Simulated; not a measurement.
**O_i (6-fold void) (+1) in a 96-atom cell of HfO2 (P2_1/c)**

Wanted: the geometry of O_i (6-fold void) at charge +1 in HfO2 (P2_1/c), and the states that it brings. We take a cell of 96 host atoms with 1 O put in.

Main program and level: unnamed code; plane-wave PAW DFT, r2SCAN; relaxation and single points of a defect supercell at fixed charge in a uniform background.

### 1. Starting point

The cell holds 97 atoms: 32 Hf and 65 O. Its edges and angles: a = 10.229 Å, b = 10.363 Å, c = 10.593 Å, α = 90.0°, β = 99.5°, γ = 90.0°. It derives from HfO2 (space group P2_1/c). Nearest the centre at fractional (0.435, 0.235, 0.483): O97 at 0.00 Å, O11 at 2.00 Å, Hf15 at 2.02 Å, O19 at 2.02 Å, O60 at 2.04 Å, O22 at 2.13 Å, O69 at 2.21 Å, O5 at 2.58 Å. The cell carries charge +1.

Screening for the image-charge correction: ε∞ = principal values (4.69, 5.07, 5.10), ε0 = principal values (14.94, 18.84, 20.97), from a response run on this crystal (DFPT, PBEsol) at that run's own cell.

The cell's shortest repeat is 10.2 Å.

Spin is on, and the cell's moment is fixed at 1 μB.

### 2. Geometry, r2SCAN

Each atom starts 0.05 Å or so off its site in a random direction. Forces are taken at one point at (¼, ¼, ¼). The cell holds 1 electron fewer than the neutral one, with a uniform background that keeps it neutral on the whole. The electron count is odd, so at least one spin is unpaired; this run locks the moment at 1 μB.

File qp1_M1.relax/input.yaml:

```yaml
crystal:
  lattice:
    - [5.1147261, 0.0, 0.00439019]
    - [0.0, 5.18131446, 0.0]
    - [-0.87521973, 0.0, 5.22383692]
  atoms:
    - { symbol: Hf, position: [0.27617736, 0.45817268, 0.70826145] }
    - { symbol: Hf, position: [0.72382264, 0.95817268, 0.79173855] }
    - { symbol: Hf, position: [0.72382264, 0.54182732, 0.29173855] }
    - { symbol: Hf, position: [0.27617736, 0.04182732, 0.20826145] }
    - { symbol: O, position: [0.44799702, 0.74237159, 0.97842199] }
    - { symbol: O, position: [0.55200298, 0.24237159, 0.52157801] }
    - { symbol: O, position: [0.55200298, 0.25762841, 0.02157801] }
    - { symbol: O, position: [0.44799702, 0.75762841, 0.47842199] }
    - { symbol: O, position: [0.06994267, 0.3334755, 0.34426316] }
    - { symbol: O, position: [0.93005733, 0.8334755, 0.15573684] }
    - { symbol: O, position: [0.93005733, 0.6665245, 0.65573684] }
    - { symbol: O, position: [0.06994267, 0.1665245, 0.84426316] }
  supercell: [2, 2, 2]
  defects:
    - { interstitial: { symbol: O, position: [0.434648, 0.235182, 0.483403] } }
total_charge: 1
basis:
  ecutwfc: 500
  xc_grid: 2
hamiltonian:
  xc: r2scan
  pseudopotentials: { kind: paw, paw: { folder: soft_1 } }
kpoints:
  mp_grid: { grid: [1, 1, 1], shift: [0.25, 0.25, 0.25] }
magnetization:
  spin_polarized: true
  initial_magnetization: 1
  spin_locking: { lock_magnetization: hard }
scf:
  occupations: { method: fixed }
  max_iter: 100
output:
  forces: true
  charged_corrections:
    epsilon: [[5.04, 0.0, 0.14], [0.0, 5.07, 0.0], [0.14, 0.0, 4.75]]
    static_epsilon: [[20.65, 0.0, 1.35], [0.0, 18.84, 0.0], [1.35, 0.0, 15.26]]
relax:
  f_tol: 0.02
  max_steps: 80
  random_displacement: { amplitude: 0.05, seed: 5901 }
checkpoint:
  write: "../qp1_M1.relax.run"
  compress: false
  write_wavefunctions: true
  write_every: 100000
```

Launch:

```sh
> dft run input.yaml --threads 5 --pin off --max-ram 37683MiB --backend cuda --events-out ev --progress --plain --runs-dir out
```

Numbers of over 12 decimals in the logs are rounded to 6 here.

The log of the run:

```text
[... repeated set-up lines and file paths are left out, and long positions are rounded to six places ...]
Warning: This run holds its total moment fixed (magnetization.spin_locking.lock_magnetization: hard) and mixes its density by anderson or broyden (scf.mixing.algorithm, typed or taken by auto). [...]
Engine: dft, x86_64-unknown-linux-gnu
Pseudopotentials: kind: paw
Pseudopotential: Hf, paw, valence charge 26, recommended cutoff 500 eV (meta_gga), soft_1/Hf.paw
Pseudopotential: O, paw, valence charge 6, recommended cutoff 500 eV (meta_gga), soft_1/O.paw
Functional definition: r2SCAN
  parameter k0 = 0.174
  parameter k1 = 0.065
  parameter a1 = 4.9479
  exchange = r2scan_x(k0 = k0, k1 = k1, a1 = a1)
  correlation = r2scan_c
device memory: the entry about to start is reckoned to put 11.6 GiB on a device that reports 66.8 GiB free
GPU FFT provider: cuFFT
GPU libraries: cuBLAS 13.8.2, cuFFT 12.4.0, cuSOLVER 12.3.4
Crystal: 97 atoms, lattice volume = 1107.655 Å³
Basis set: ecut = 500 eV, 28081 PW (Γ), exchange–correlation on 150×160×160 points (8 copies of the dense FFT grid, shifted against one another)
Bands: 734, of which v1, the nominal top of the filled ones, is band 611 counted from 1 (610 counted from 0)
Symmetry: 1 space group operations
k-points: 1
Non-local potential: Hf, projectors of the file, l = 0: 3, l = 1: 2, l = 2: 2, l = 3: 3
Non-local potential: O, projectors of the file, l = 0: 2, l = 1: 2, l = 2: 1
PAW form: soft (Blöchl's): semilocal exchange-correlation on the pseudo side does not see the compensation charge
PAW frozen core: Hf, regenerated for the run's functional (the file was generated under x = pbe(κ = 0.804, μ = 0.219515), c = pbe(β = 0.066725))
PAW frozen core: O, regenerated for the run's functional (the file was generated under x = pbe(κ = 0.804, μ = 0.219515), c = pbe(β = 0.066725))
PAW one-centre angular grid: Hf, 974 points (default); XC on 224 Gauss nodes
PAW one-centre angular grid: O, 302 points (default); XC on 160 Gauss nodes
Initial density: superposition of atomic densities (chi_scale 0.1, normalization cell, long waves kept (reshape's long-wave potential 0.33 eV rms))
Starting moments: Σ|m| = 1 μB on 97 of 97 sites
Initial wavefunctions: pseudopotential atomic-orbital guess
GPU buffer pool allocated for 480000 grid points (all kernels)
GPU transforms: local potential: pruned to the plane-wave sphere, on 75×75×80; band sums: pruned to the plane-wave sphere, on 75×80×80
Functional: x = r2scan, c = r2scan; τ floored in thin density (d = 2e-4 eV/Å³)
SCF iter   1: F=—  HF=-540663.617436 eV  |F-HF|=—  |Δ(HF+E_count)|=         —  Δρ=5.64e-2 (↑5.53e-2 ↓5.64e-2)  dr2=1.76e2  dr2_τ=1.84e0  dr2_m=2.17e-2  M=1.000 μB ∫|m|=1.023 μB  β_m=1.20  ethr=3.10e-3  ⟨swp⟩=4.0  Hψ=3968  notcnv=0  defer=232
preconditioner: auto → Resta (q_TF=auto, 2.773 Å⁻¹)  ε∞=4.6  [insulator: Δε(μ)=0.108 eV  Ē_g=20.131 eV  n_scr=414 (ndim 8)  ℏωp=38.0 eV  f_vac=0.008  ε∞_Penn≈4.6]
spin=Collinear: Resta preconditioning applied to the charge; magnetization (m = ρ↑ − ρ↓) channel mixes plain (no charge-response kernel on spin).
SCF iter   2: F=—  HF=-540646.233527 eV  |F-HF|=—  |Δ(HF+E_count)|=    1.74e1  Δρ=3.47e-2 (↑3.47e-2 ↓3.47e-2)  dr2=4.26e1  dr2_τ=9.42e-1  dr2_m=2.40e-1  M=1.000 μB ∫|m|=1.145 μB  β_m=1.20  ethr=3.10e-3  ⟨swp⟩=4.0  Hψ=2612  notcnv=0  defer=239  κ⁻¹=1.0e0(r=1)
SCF iter   3: F=—  HF=-540643.474606 eV  |F-HF|=—  |Δ(HF+E_count)|=    2.76e0  Δρ=2.37e-2 (↑2.37e-2 ↓2.35e-2)  dr2=2.09e1  dr2_τ=3.03e-1  dr2_m=2.55e-2  M=1.000 μB ∫|m|=1.176 μB  β_m=1.20  ethr=3.10e-3  ⟨swp⟩=3.0  Hψ=2605  notcnv=0  defer=240  κ⁻¹=6.1e-2(r=2)
SCF iter   4: F=—  HF=-540641.174702 eV  |F-HF|=—  |Δ(HF+E_count)|=    2.30e0  Δρ=9.85e-3 (↑9.85e-3 ↓9.61e-3)  dr2=4.06e0  dr2_τ=7.23e-2  dr2_m=3.48e-2  M=1.000 μB ∫|m|=1.460 μB  β_m=1.20  ethr=1.71e-3  ⟨swp⟩=2.5  Hψ=2603  notcnv=0  defer=241  κ⁻¹=1.4e-2(r=3)
SCF iter   5: F=—  HF=-540641.130074 eV  |F-HF|=—  |Δ(HF+E_count)|=   4.46e-2  Δρ=5.28e-3 (↑5.28e-3 ↓5.07e-3)  dr2=7.20e-1  dr2_τ=1.44e-2  dr2_m=2.16e-2  M=1.000 μB ∫|m|=1.824 μB  β_m=1.20  ethr=3.33e-4  ⟨swp⟩=3.0  Hψ=2460  notcnv=0  defer=243  κ⁻¹=2.3e-3(r=4)
SCF iter   6: F=—  HF=-540641.382954 eV  |F-HF|=—  |Δ(HF+E_count)|=   2.53e-1  Δρ=3.85e-3 (↑3.85e-3 ↓3.63e-3)  dr2=3.58e-1  dr2_τ=6.53e-3  dr2_m=6.19e-3  M=1.000 μB ∫|m|=2.040 μB  β_m=1.20  ethr=5.89e-5  ⟨swp⟩=3.0  Hψ=2602  notcnv=0  defer=243  κ⁻¹=4.7e-4(r=5)
SCF iter   7: F=—  HF=-540641.568246 eV  |F-HF|=—  |Δ(HF+E_count)|=   1.85e-1  Δρ=2.00e-3 (↑1.94e-3 ↓2.00e-3)  dr2=1.09e-1  dr2_τ=1.42e-3  dr2_m=5.97e-3  M=1.000 μB ∫|m|=2.247 μB  β_m=1.20  ethr=2.93e-5  ⟨swp⟩=4.0  Hψ=2461  notcnv=0  defer=243  κ⁻¹=1.2e-4(r=6)
SCF iter   8: F=—  HF=-540641.599515 eV  |F-HF|=—  |Δ(HF+E_count)|=   3.13e-2  Δρ=8.89e-4 (↑6.84e-4 ↓8.89e-4)  dr2=1.48e-2  dr2_τ=2.84e-4  dr2_m=2.08e-3  M=1.000 μB ∫|m|=2.237 μB  β_m=1.20  ethr=8.90e-6  ⟨swp⟩=3.0  Hψ=2202  notcnv=0  defer=243  κ⁻¹=1.1e-4(r=7)
SCF iter   9: F=—  HF=-540641.587235 eV  |F-HF|=—  |Δ(HF+E_count)|=   1.23e-2  Δρ=4.67e-4 (↑4.24e-4 ↓4.67e-4)  dr2=5.60e-3  dr2_τ=1.29e-4  dr2_m=1.35e-4  M=1.000 μB ∫|m|=2.232 μB  β_m=1.20  ethr=1.21e-6  ⟨swp⟩=3.0  Hψ=2400  notcnv=0  defer=243  κ⁻¹=2.3e-5(r=8)
SCF iter  10: F=—  HF=-540641.600361 eV  |F-HF|=—  |Δ(HF+E_count)|=   1.31e-2  Δρ=2.66e-4 (↑2.66e-4 ↓2.63e-4)  dr2=1.70e-3  dr2_τ=5.04e-5  dr2_m=4.10e-5  M=1.000 μB ∫|m|=2.224 μB  β_m=1.20  ethr=4.58e-7  ⟨swp⟩=2.0  Hψ=2574  notcnv=0  defer=242  κ⁻¹=4.0e-5(r=8)
SCF iter  11: F=—  HF=-540641.603069 eV  |F-HF|=—  |Δ(HF+E_count)|=   2.71e-3  Δρ=1.81e-4 (↑1.79e-4 ↓1.81e-4)  dr2=8.03e-4  dr2_τ=2.03e-5  dr2_m=4.98e-6  M=1.000 μB ∫|m|=2.218 μB  β_m=1.20  ethr=1.39e-7  ⟨swp⟩=2.0  Hψ=2454  notcnv=0  defer=243  κ⁻¹=1.6e-5(r=8)
SCF iter  12: F=—  HF=-540641.603945 eV  |F-HF|=—  |Δ(HF+E_count)|=   8.75e-4  Δρ=8.77e-5 (↑8.45e-5 ↓8.77e-5)  dr2=2.10e-4  dr2_τ=3.39e-6  dr2_m=6.26e-6  M=1.000 μB ∫|m|=2.216 μB  β_m=1.20  ethr=6.58e-8  ⟨swp⟩=2.0  Hψ=2454  notcnv=0  defer=243  κ⁻¹=1.5e-5(r=8)
SCF iter  13: F=—  HF=-540641.603970 eV  |F-HF|=—  |Δ(HF+E_count)|=   2.55e-5  Δρ=4.35e-5 (↑4.35e-5 ↓4.24e-5)  dr2=5.87e-5  dr2_τ=8.26e-7  dr2_m=1.34e-6  M=1.000 μB ∫|m|=2.216 μB  β_m=1.20  ethr=1.72e-8  ⟨swp⟩=2.0  Hψ=2193  notcnv=0  defer=243  κ⁻¹=8.7e-5(r=8)
SCF iter  14: F=—  HF=-540641.604038 eV  |F-HF|=—  |Δ(HF+E_count)|=   6.79e-5  Δρ=2.15e-5 (↑1.97e-5 ↓2.15e-5)  dr2=9.16e-6  dr2_τ=2.14e-7  dr2_m=7.60e-7  M=1.000 μB ∫|m|=2.216 μB  β_m=1.20  ethr=8.19e-10  ⟨swp⟩=3.0  Hψ=5018  notcnv=0  κ⁻¹=2.2e-5(r=8)
[...]
SCF iter   4: F=—  HF=-540646.410418 eV  |F-HF|=—  |Δ(HF+E_count)|=   1.95e-6  Δρ=1.89e-5 (↑1.85e-5 ↓1.89e-5)  dr2=6.56e-6  dr2_τ=1.35e-7  dr2_m=1.20e-7  M=1.000 μB ∫|m|=1.186 μB  β_m=1.20  ethr=4.40e-9  ⟨swp⟩=2.0  Hψ=2439  notcnv=0  defer=238  κ⁻¹=2.0e-3(r=3)
SCF iter   5: F=—  HF=-540646.410420 eV  |F-HF|=—  |Δ(HF+E_count)|=   1.64e-6  Δρ=1.23e-5 (↑1.23e-5 ↓1.23e-5)  dr2=3.42e-6  dr2_τ=4.95e-8  dr2_m=4.62e-9  M=1.000 μB ∫|m|=1.186 μB  β_m=1.20  ethr=5.37e-10  ⟨swp⟩=2.0  Hψ=2004  notcnv=0  defer=238  κ⁻¹=6.1e-4(r=4)
SCF iter   6: F=—  HF=-540646.410420 eV  |F-HF|=—  |Δ(HF+E_count)|=   7.48e-7  Δρ=5.47e-6 (↑3.74e-6 ↓5.47e-6)  dr2=6.06e-7  dr2_τ=1.61e-8  dr2_m=5.48e-8  M=1.000 μB ∫|m|=1.186 μB  β_m=1.20  ethr=2.80e-10  ⟨swp⟩=2.0  Hψ=2385  notcnv=0  defer=238  κ⁻¹=2.3e-4(r=5)
SCF iter   7: F=—  HF=-540646.410421 eV  |F-HF|=—  |Δ(HF+E_count)|=   4.28e-8  Δρ=3.05e-6 (↑2.20e-6 ↓3.05e-6)  dr2=2.67e-7  dr2_τ=3.39e-9  dr2_m=6.31e-9  M=1.000 μB ∫|m|=1.186 μB  β_m=1.20  ethr=4.96e-11  ⟨swp⟩=2.0  Hψ=2193  notcnv=0  defer=238  κ⁻¹=9.7e-5(r=6)
SCF iter   8: F=—  HF=-540646.410421 eV  |F-HF|=—  |Δ(HF+E_count)|=   3.38e-9  Δρ=1.72e-6 (↑1.57e-6 ↓1.72e-6)  dr2=4.67e-8  dr2_τ=1.23e-9  dr2_m=1.74e-9  M=1.000 μB ∫|m|=1.186 μB  β_m=1.20  ethr=8.19e-12  ⟨swp⟩=3.0  Hψ=5138  notcnv=0  κ⁻¹=1.2e-5(r=7)
SCF iter   9: F=-540646.410421 eV  HF=-540646.410421 eV  |F-HF|=1.68e-8  |Δ(HF+E_count)|=   2.32e-8  Δρ=1.19e-6 (↑1.19e-6 ↓1.19e-6)  dr2=2.33e-8  dr2_τ=4.52e-10  dr2_m=4.91e-11  M=1.000 μB ∫|m|=1.186 μB  ethr=3.82e-12  ⟨swp⟩=3.0  Hψ=3860  notcnv=0
SCF 22 converged in 9 iterations: F = -540646.410421 eV  dr2 = 2.33e-8
relax step  22: F+E_penalty+E_count = -540646.41042057 eV  Δ(F+E_penalty+E_count) = -2.652e-4 eV  max|allowed force component| = 3.554e-3 eV/Å  Δτ_max = 0.0034 Å  (9 SCF iters, accepted)
NSCF: frozen V_eff on 1 k-points
the band table was solved once a step of the walk had ended and its energy, with any forces and stress, was formed, with the checks that follow a solve (5983 applications of the Hamiltonian). They found nothing against the state; [...]
iter 1 solved again at ethr=1.92e-12 eV; its pass at ethr=3.10e-3 eV (dr2=2.34e-8 eV) is discarded
SCF iter   1: F=—  HF=-540646.410421 eV  |F-HF|=—  |Δ(HF+E_count)|=         —  Δρ=1.19e-6 (↑1.18e-6 ↓1.19e-6)  dr2=2.33e-8  dr2_τ=4.52e-10  dr2_m=4.92e-11  M=1.000 μB ∫|m|=1.186 μB  β_m=1.20  ethr=1.92e-12  ⟨swp⟩=2.0  Hψ=5299  notcnv=0
SCF iter   2: F=-540646.410421 eV  HF=-540646.410421 eV  |F-HF|=9.55e-9  |Δ(HF+E_count)|=   9.31e-9  Δρ=9.20e-7 (↑9.20e-7 ↓9.20e-7)  dr2=1.51e-8  dr2_τ=2.61e-10  dr2_m=7.02e-12  M=1.000 μB ∫|m|=1.186 μB  ethr=1.90e-12  ⟨swp⟩=3.0  Hψ=2757  notcnv=0
SCF 23 converged in 2 iterations: F = -540646.410421 eV  dr2 = 1.51e-8
NSCF: frozen V_eff on 1 k-points
the band table was solved once a step of the walk had ended and its energy, with any forces and stress, was formed, with the checks that follow a solve (4551 applications of the Hamiltonian). They found nothing against the state; [...]
SCF converged after 2 iterations
Stability not checked: this state was not tested for a lower state beside it, because the mixer in use, unlike msr1, does not test its closes by its own steps (another_mixer; see scf.mixing.algorithm and scf.lower_state_search)
Magnetization: 1.0000 μB (611.0000 up, 610.0000 down)
Absolute magnetization: 1.1873 μB (∫|ρ↑−ρ↓|, with the PAW one-centre terms)
Spin contamination: 0.0062 ħ² per cell (⟨S²⟩ above its minimum at these occupations)
Per-site moments (μB) at R_I (Å): [(-0.0001585, 0.844309), (-0.00490705, 0.847078), (0.00100602, 0.842926), [... 94 left out ...]
Free energy (F): -540646.410421 eV
Harris-Foulkes:  -540646.410421 eV  (|F-HF|=9.55e-9)
Internal energy: -540646.410421 eV  (E = F + TS)
E sigma→0 (E₀):  -540646.410421 eV
Fermi energy:    12.588864 (↑ 12.588864, ↓ 12.588041) eV
--- Per-component energies (eV) ---
  E_band       = -2158.104531
  E_kinetic    = 24011.228056
  E_local      = -236148.025372  (includes V_loc(G=0)·N_el)
  E_nonlocal   = 5322.364253
  E_hartree    = 112263.707337
  E_xc         = -12692.009952
  E_vxc        = -15633.453796  (∫ρ·V_xc dr)
  E_paw        = -257861.913748  (= ΣΔE_a)
  E_vpaw       = -5103.592797  (= ΣTr[D̂ρ^β])
  E_aug_tail   = 0.020432  (compensation charges beyond the density's cutoff)
  E_vtau       = 865.939544  (kinetic-family band-sum trace: ∫τ·v_τ [+ j·A + Jᵃ·Aᵃ] dr)
  E_ewald      = -175549.994987
  E_core_change = 8.213559  (= ΣΔE_core)
  E_smearing   = -0.000000  (= −TS)
  E_closure    = -0.000000  (closes the sum)
  E_deformation_potential = 22.278722  (in the stress; not in F)
  Σ components = -540646.410421   (vs F -540646.410421, Δ=0.00e0)
--- Forces (eV/Å), atoms counted from 1 ---
  atom   1  Hf     0.00209661    -0.00091675     0.00138152
  atom   2  Hf     0.00279010    -0.00164457    -0.00254980
  [... 2 atoms left out ...]
  atom   5  O     -0.00061909     0.00263403     0.00071644
  [... 5 atoms left out ...]
  atom  11  O     -0.00049197     0.00027213     0.00006325
  [... 3 atoms left out ...]
  atom  15  Hf     0.00191048    -0.00022309    -0.00063116
  [... 3 atoms left out ...]
  atom  19  O      0.00100822     0.00059592    -0.00227990
  [... 2 atoms left out ...]
  atom  22  O     -0.00146963    -0.00022785     0.00175952
  [... 26 atoms left out ...]
  atom  49  Hf    -0.00068602     0.00064713    -0.00016417
  [... 10 atoms left out ...]
  atom  60  O     -0.00100604     0.00220672     0.00151693
  [... 8 atoms left out ...]
  atom  69  O     -0.00120538    -0.00096385    -0.00230636
  [... 27 atoms left out ...]
  atom  97  O      0.00061045    -0.00183286    -0.00081137
  max |Σ_I F_I| component: 3.99e-3 eV/Å
--- Charged-cell corrections in eV (Makov–Payne, q = +1.000 e, ε = [[20.650, 0.000, 1.350], [0.000, 18.840, 0.000], [1.350, 0.000, 15.260]]) ---
  F (periodic)     = -540646.410421  (uncorrected; the corrections below are reported, never added to it)
  E_corr1          = +0.108513  (monopole, q²α_M/2ε̄L, of the cell on which ε is isotropic)
  F Makov-Payne    = -540646.301907  (F + E_corr1; no measured alignment; for a localised charge, not one spread in a band: unchecked)
  no potential alignment in this run, which stands beside a crystal: run the host's input off dft write-host-input, and read the two finished runs by dft place-levels (neither reads a slab, a wire or a sheet, whose cell leaves a vacuum)
--- Band table (eV) ---
  k-point 0 ↑: bands = ["-49.5564", "-49.5217", "-49.4671", "-49.3405", [... 726 left out ...] "21.9289", "21.9560", "21.9757", "21.9954"]
  k-point 0 ↓: bands = ["-49.5625", "-49.5244", "-49.4661", "-49.3430", [... 726 left out ...] "21.9367", "21.9651", "21.9789", "21.9993"]
--- Relaxed structure (22 steps of the walk, 19 accepted, 0 SCFs on fresh bases) ---
  F+E_penalty+E_count = -540646.41042057 eV   max|allowed force component| = 3.554e-3 eV/Å
  atoms:
    - { symbol: Hf, position: [0.139684, 0.228503, 0.355616] }
    - { symbol: Hf, position: [0.352073, 0.490165, 0.403718] }
    [... 2 atoms left out ...]
    - { symbol: O, position: [0.219772, 0.372513, 0.493617] }
    [... 5 atoms left out ...]
    - { symbol: O, position: [0.486566, 0.363771, 0.310244] }
    [... 3 atoms left out ...]
    - { symbol: Hf, position: [0.358813, 0.268619, 0.648214] }
    [... 3 atoms left out ...]
    - { symbol: O, position: [0.275938, 0.128153, 0.510585] }
    [... 2 atoms left out ...]
    - { symbol: O, position: [0.460756, 0.426410, 0.587876] }
    [... 26 atoms left out ...]
    - { symbol: Hf, position: [0.647497, 0.222524, 0.356185] }
    [... 10 atoms left out ...]
    - { symbol: O, position: [0.543050, 0.069821, 0.417048] }
    [... 8 atoms left out ...]
    - { symbol: O, position: [0.534224, 0.168623, 0.669188] }
    [... 27 atoms left out ...]
    - { symbol: O, position: [0.451374, 0.294488, 0.413310] }
```

Elapsed: 85 s, on 1 × NVIDIA H100 80GB HBM3 with 5 threads of AMD EPYC 7R13 (Zen 3), shared host; peak memory 4.3 GiB; 2.6 min of CPU time.

The steps of the relaxation:

```csv
step,energy less that of the first step (eV),largest force component (eV/Å)
1,0.0000,2.6434
2,-2.1023,1.2123
3,-3.1806,1.9814
4,-3.8240,1.4534
5,-4.3197,1.2932
6,-3.9915,5.6878
7,-4.5714,0.6893
8,-4.6894,0.3508
9,-4.6577,0.6114
10,-4.7121,0.0820
11,-4.7165,0.0954
12,-4.7348,0.1293
13,-4.7482,0.1367
14,-4.7748,0.3556
15,-4.7928,0.1985
16,-4.7789,0.3133
17,-4.8045,0.0688
18,-4.8053,0.0578
19,-4.8057,0.0358
20,-4.8061,0.0198
21,-4.8061,0.0200
22,-4.8064,0.0036
```

Relaxation steps 6, 9, 16 were tried and not accepted.

The atoms that moved most (Å, from the sites as typed, ahead of the random displacement, the mean shift of all atoms taken out):

```csv
atom,dx,dy,dz,length
O97,0.298,0.611,-0.733,1.000
O11,0.255,0.313,-0.185,0.444
O60,0.096,-0.142,-0.054,0.180
Hf2,-0.110,0.112,0.081,0.177
O22,-0.057,0.097,0.104,0.153
Hf49,0.097,-0.071,0.021,0.122
Hf3,-0.047,-0.044,-0.093,0.113
O8,0.087,-0.015,0.041,0.098
```

The largest force component ends at 0.0036 eV/Å, within the tolerance of 0.02 eV/Å. The energy fell by 4.81 eV, counted from the randomly displaced start.

Neighbours of O97 at the end:

```csv
atom,distance (Å)
O11,1.402
Hf2,2.263
O22,2.289
Hf49,2.312
O60,2.508
O5,2.766
O8,2.768
O19,2.804
Hf15,2.817
O6,2.825
```

Among the atoms that came to bonding distance: O11–O97 1.40 Å (from 2.00).

(Part 1 of 2 ends here.)

[Logs are printed without paths, hosts, clocks, repeated set-up lines and the standing remarks that a program may print on its own settings, such as how far it seeks lower states.]

[Hosts, paths, dates, database ids (printed as entryN), source tags and the programs' standing remarks are cut or masked in the printed files.]

[A defect's name tells the site on which it was built; relaxed atoms can leave that site.]

[For some hosts the program warned that the k-mesh of the response run may be too coarse for force constants and the static dielectric constant; such warnings are not shown here.]
